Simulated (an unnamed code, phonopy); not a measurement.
Computed results, one entry a study.

**Ag (Silver, Fm-3m): a volume series of phonon spectra**

Symmetry: Fm-3m, No. 225, cubic system. The conventional cell has a = 4.055 Å, b = 4.055 Å, c = 4.055 Å, α = 90.00°, β = 90.00°, γ = 90.00°. Nearest to Ag lie 12 Ag at 2.87 Å.

| Item | Value |
| --- | --- |
| method | DFT PBEsol, scalar-relativistic, plane waves, PAW; PAW set soft_1 |
| program | unnamed code and phonopy 4.10.0 |
| settings of one run | cutoff 420 eV, 20×20×20 k-mesh, Methfessel-Paxton occupations, smearing width 0.2 eV, search for lower states off, 4×4×4 q-mesh, PAW set soft 1 |
| cost | 14 runs, 9.6 min in all on 8 threads of Arm Neoverse V1, shared host (the runs of this entry) |
| notes | The fit leaves out the electrons’ free energy, which adds to C_P and to the expansion of a metal at high temperature. |
| volume expansion coefficient at 300 K | 55.95 1e-6/K |
| isothermal bulk modulus at 300 K | 107.5 GPa |
| C_P at 300 K | 25.37 J/mol-atom/K |
| Grüneisen parameter at 300 K | 2.525 |
| mean mode Grüneisen parameter at 300 K | 2.46 |

Near room temperature Ag (Silver) expands by 56.0 × 10⁻⁶/K in volume by PBEsol, with C_P = 25.4 J/(mol K) per mole of atoms and B_T = 108 GPa. The table stops at 650 K because beyond it the fitted volume comes within 1 % of the largest computed cell, where the fit loses its support.

[Hosts, paths, dates, database ids (printed as entryN), source tags and the programs' standing remarks are cut or masked in the printed files.]

[A step with changed settings may run another functional than the one named; its input shows which.]
